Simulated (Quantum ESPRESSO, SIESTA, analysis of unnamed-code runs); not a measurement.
## CaF2 (Fm-3m):Ca_i (8-fold void), a ladder of methods on one cell (SIESTA)

Question: at which Fermi levels does Ca_i (8-fold void) in CaF2 (Fm-3m) change its charge, and how much of the answer depends on the k-points? The model is a cell of 81 host atoms with 1 Ca put in.

Calculated with SIESTA 5.4.2; SIESTA numerical-orbital DFT, PBEsol, DZP basis, PseudoDojo 0.4.1 potentials converted to PSML; charged supercells in a uniform background, point-charge correction with alignment at far sites.

## 1. The starting structure

The cell holds 82 atoms: 28 Ca and 54 F. Its edges and angles: a = 11.690 Å, b = 11.690 Å, c = 11.690 Å, α = 60.0°, β = 60.0°, γ = 60.0°. It derives from CaF2 (space group Fm-3m). Nearest the centre at fractional (0.167, 0.167, 0.833): Ca82 at 0.00 Å, F18 at 2.39 Å, F36 at 2.39 Å, F5 at 2.39 Å, F3 at 2.39 Å, F62 at 2.39 Å, F26 at 2.39 Å, F8 at 2.39 Å.

As a file:

```xyz
82
Lattice="0.0005 8.2661 8.2661 8.2661 0.0005 8.2661 8.2661 8.2661 0.0005" Properties=species:S:1:pos:R:3 pbc="T T T"
Ca    0.0000    0.0000    0.0000
F     4.1332    4.1332    4.1332
F     1.3777    1.3777    1.3777
Ca    2.7554    2.7554    0.0002
F     6.8886    6.8886    4.1333
F     4.1331    4.1331    1.3779
Ca    5.5108    5.5108    0.0003
F     9.6439    9.6439    4.1335
F     6.8885    6.8885    1.3780
Ca    2.7554    0.0002    2.7554
F     6.8886    4.1333    6.8886
F     4.1331    1.3779    4.1331
Ca    5.5108    2.7555    2.7555
F     9.6439    6.8887    6.8887
F     6.8885    4.1333    4.1333
Ca    8.2661    5.5109    2.7557
F    12.3993    9.6441    6.8889
F     9.6439    6.8886    4.1334
Ca    5.5108    0.0003    5.5108
F     9.6439    4.1335    9.6439
F     6.8885    1.3780    6.8885
Ca    8.2661    2.7557    5.5109
F    12.3993    6.8889    9.6441
F     9.6439    4.1334    6.8886
Ca   11.0215    5.5111    5.5111
F    15.1547    9.6443    9.6443
F    12.3992    6.8888    6.8888
Ca    0.0002    2.7554    2.7554
F     4.1333    6.8886    6.8886
F     1.3779    4.1331    4.1331
Ca    2.7555    5.5108    2.7555
F     6.8887    9.6439    6.8887
F     4.1333    6.8885    4.1333
Ca    5.5109    8.2661    2.7557
F     9.6441   12.3993    6.8889
F     6.8886    9.6439    4.1334
Ca    2.7555    2.7555    5.5108
F     6.8887    6.8887    9.6439
F     4.1333    4.1333    6.8885
Ca    5.5109    5.5109    5.5109
F     9.6441    9.6441    9.6441
F     6.8886    6.8886    6.8886
Ca    8.2663    8.2663    5.5111
F    12.3995   12.3995    9.6443
F     9.6440    9.6440    6.8888
Ca    5.5109    2.7557    8.2661
F     9.6441    6.8889   12.3993
F     6.8886    4.1334    9.6439
Ca    8.2663    5.5111    8.2663
F    12.3995    9.6443   12.3995
F     9.6440    6.8888    9.6440
Ca   11.0217    8.2664    8.2664
F    15.1549   12.3996   12.3996
F    12.3994    9.6442    9.6442
Ca    0.0003    5.5108    5.5108
F     4.1335    9.6439    9.6439
F     1.3780    6.8885    6.8885
Ca    2.7557    8.2661    5.5109
F     6.8889   12.3993    9.6441
F     4.1334    9.6439    6.8886
Ca    5.5111   11.0215    5.5111
F     9.6443   15.1547    9.6443
F     6.8888   12.3992    6.8888
Ca    2.7557    5.5109    8.2661
F     6.8889    9.6441   12.3993
F     4.1334    6.8886    9.6439
Ca    5.5111    8.2663    8.2663
F     9.6443   12.3995   12.3995
F     6.8888    9.6440    9.6440
Ca    8.2664   11.0217    8.2664
F    12.3996   15.1549   12.3996
F     9.6442   12.3994    9.6442
Ca    5.5111    5.5111   11.0215
F     9.6443    9.6443   15.1547
F     6.8888    6.8888   12.3992
Ca    8.2664    8.2664   11.0217
F    12.3996   12.3996   15.1549
F     9.6442    9.6442   12.3994
Ca   11.0218   11.0218   11.0218
F    15.1550   15.1550   15.1550
F    12.3995   12.3995   12.3995
Ca    8.2662    8.2662    2.7558
```

Screening for the image-charge correction: ε∞ = 2.32, ε0 = 8.09, from a response run on this crystal (DFPT, PBEsol, Quantum ESPRESSO) at that run's own cell.

The cell's shortest repeat is 11.7 Å.

The primitive cell was relaxed at this level beforehand, to 41.83 Å³.

The defect-free supercell was relaxed beforehand, from displaced atoms: they ended at most 0.01 Å from the sites they started about, so the symmetric structure holds.

## 2. Band edges

Levels are counted from the valence top, which comes from the unit cell, dense mesh; the energy of the host comes from the defect-free supercell at the defects' own k-points, so that the host's part of the sampling error cancels.

Contents of host.fdf:

```
SystemName                      CaF2
SystemLabel                     host
NumberOfSpecies                 2
NumberOfAtoms                   3
%block ChemicalSpeciesLabel
  1   20 Ca
  2    9 F
%endblock ChemicalSpeciesLabel
LatticeConstant                 1.0 Ang
%block LatticeVectors
     0.000158000     2.755377000     2.755377000
     2.755377000     0.000158000     2.755377000
     2.755377000     2.755377000     0.000158000
%endblock LatticeVectors
AtomicCoordinatesFormat         Fractional
%block AtomicCoordinatesAndAtomicSpecies
     0.000000000     0.000000000     0.000000000  1
     0.750001270     0.750001270     0.750001270  2
     0.249998730     0.249998730     0.249998730  2
%endblock AtomicCoordinatesAndAtomicSpecies
%block kgrid.MonkhorstPack
   10   0   0  0.00
    0  10   0  0.00
    0   0  10  0.00
%endblock kgrid.MonkhorstPack
XC.Functional                   GGA
XC.Authors                      PBEsol
PAO.BasisSize                   DZP
PAO.EnergyShift                 0.005 Ry
Mesh.Cutoff                     300 Ry
OccupationFunction              FD
ElectronicTemperature           0.01 eV
MaxSCFIterations                150
SCF.MustConverge                true
SCF.Mixer.Method                Pulay
SCF.Mixer.Weight                0.2
SCF.Mixer.History               10
SCF.DM.Tolerance                1.0e-4
SCF.H.Tolerance                 1.0e-3 eV
WriteForces                     true
Charge.Mulliken                 end
```

Command:

```
OMP_NUM_THREADS=1 siesta host.fdf > host.out
```

Log:

```text
Version         : 5.4.2

                           ***********************
                           *  WELCOME TO SIESTA  *
                           ***********************

[...]
reinit: Reading from file host.fdf

reinit: -----------------------------------------------------------------------
reinit: System Name: CaF2
reinit: -----------------------------------------------------------------------
reinit: System Label: host
reinit: -----------------------------------------------------------------------

initatom: Reading input for the pseudopotentials and atomic orbitals ----------
Species number:   1 Atomic number:   20 Label: Ca
Species number:   2 Atomic number:    9 Label: F

[... pseudopotential checks and orbital generation ...]

prinput: Basis input

PAO.BasisType split

%block ChemicalSpeciesLabel
    1   20 Ca                      # Species index, atomic number, species label
    2    9 F                       # Species index, atomic number, species label
%endblock ChemicalSpeciesLabel

%block PAO.Basis                 # Define Basis set
# WARNING: This information might be incomplete!
[...]
(Free)E + p*V (eV/cell)    -2393.3425
Target enthalpy (eV/cell)    -2393.3385
[...]
siesta: Final energy (eV):
siesta:  Band Struct. =    -510.388188
siesta:       Kinetic =    1243.194237
siesta:       Hartree =     615.950871
siesta:         Exch. =    -461.727381
siesta:         Corr. =     -33.750327
siesta:   Exch.-corr. =    -495.477708
siesta:  Ion-electron =   -2459.297160
siesta:       Ion-ion =   -1297.708697
siesta:         Total =   -2393.338457
siesta:         Fermi =      -6.660017
[...]
siesta: Stress tensor (static) (eV/Ang**3):
siesta:     0.000095   -0.000019   -0.000019
siesta:    -0.000019    0.000095   -0.000019
siesta:    -0.000019   -0.000019    0.000095
[...]
siesta: Cell volume =         41.834610 Ang**3
[...]
siesta: Pressure (static):
siesta:                Solid            Molecule  Units
siesta:          -0.00000104         -0.00000112  Ry/Bohr**3
siesta:          -0.00009549         -0.00010248  eV/Ang**3
siesta:          -0.15299690         -0.16419785  kBar
[...]
mulliken: Qtot =       24.000

Mulliken Atomic Populations:
Atom #   charge [q] valence [e]  Species
     1     1.298671    8.701329  Ca
     2    -0.649335    7.649335  F
     3    -0.649335    7.649335  F
 Total     0.000000

Job completed
```

It took 27 s on 1 MPI rank of Intel Xeon Platinum 8259CL at 2.50GHz (Skylake/Cascade Lake), shared host; peak memory 0.2 GiB.

The gap at this level is 6.52 eV.

Test of the sampling: at one point at (¼, ¼, ¼) the host's energy lies 1 meV an atom below its value on the primitive cell's dense mesh, close enough for the relaxations.

(Part 1 of 3 ends here.)

[Logs are printed without paths, hosts, clocks, repeated set-up lines and the standing remarks that a program may print on its own settings, such as how far it seeks lower states.]

[Hosts, paths, dates, database ids (printed as entryN), source tags and the programs' standing remarks are cut or masked in the printed files.]

[For some hosts the program warned that the k-mesh of the response run may be too coarse for force constants and the static dielectric constant; such warnings are not shown here.]

[Charge tables in the logs are Mulliken or Hirshfeld populations, whose sizes and signs can differ; where basis functions stand at a vacancy, SIESTA counts their charge against the missing atom's valence.]

[In relaxation paths of CP2K, step 0 can be the structure after the first move, since the trajectory file begins there, and the last row can be the final structure solved once more.]

[This study's Quantum ESPRESSO runs used version 7.5.]
